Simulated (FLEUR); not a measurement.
```json
{"subject": "EuO: which magnetic order is lowest", "lattice_ang": [[0.0, 2.572, 2.572], [2.572, 0.0, 2.572], [2.572, 2.572, 0.0]], "atoms": [["Eu", 0.0, 0.0, 0.0], ["O", 0.5, 0.5, 0.5]], "method": "LDA (VWN) with U = 6.7 eV, J = 0.7 eV on Eu f; all-electron FLAPW, Dirac cores, scalar-relativistic bands (and 1 further level or step)", "program": "FLEUR MaX-R8.1", "settings_of_one_run": "kmax 3.6 1/bohr, gmax 10.8 1/bohr, muffin tin radii Eu: 2.8, O: 1.71 bohr, lmax Eu: [10, 8], O: [6, 4], hist occupations, smearing width 0.03 eV, mixer Anderson, mixing 0.05, max iterations 130, stop 0.0001 me/bohr³, collinear spin, 8×8×8 k-mesh, double counting FLL, mesh matched on, seeded occupations whole cubic f orbitals, Hund's first rule, starting moments 7 0 μB", "notes": "The run is spin-polarised, with a total moment of 7.00 μB a cell. This is the lowest of 3 finished starts, no proof of the ground state.", "results": {"lowest_state_found": "ferromagnetic (initial ferro +)", "largest_site_spin_moment": "6.94 μB", "next_finished_state": "antiferromagnetic, 18.9 meV a seeded atom higher", "orbital_moment_on_the_atom_of_largest_spin_along_its_spin_spin_orbit_run": "-0.0296 μB", "spin_plus_orbital_moment": "Eu 6.91 μB"}}
```

Wall times in the study that this comes from, which may hold more runs than are used here (FLEUR, SCF, EuO), all on 4 MPI ranks of Arm Neoverse V1, shared host:

| level | atoms | k-mesh | wall time |
| --- | --- | --- | --- |
| LDA+U, LAPW, spin-polarised | 2 | 8×8×8 | 8.8 s |
| LDA+U, LAPW, spin-polarised | 4 | 8×4×8 | 63 s |
| LDA+U, LAPW, spin-polarised | 4 | 8×8×4 | 56 s |
| LDA+U, LAPW, spin-orbit | 2 | 8×8×8 | 40 s |

[Logs and program files are shortened in this print: banners, set-up blocks, solver, clock and traceback lines can be left out without a mark of their own.]

[Logs are printed without paths, hosts, clocks, repeated set-up lines and the standing remarks that a program may print on its own settings, such as how far it seeks lower states.]

[Hosts, paths, dates, database ids (printed as entryN), source tags and the programs' standing remarks are cut or masked in the printed files.]

[Where a cell is said to come from a database of computed structures, the database is the Materials Project.]
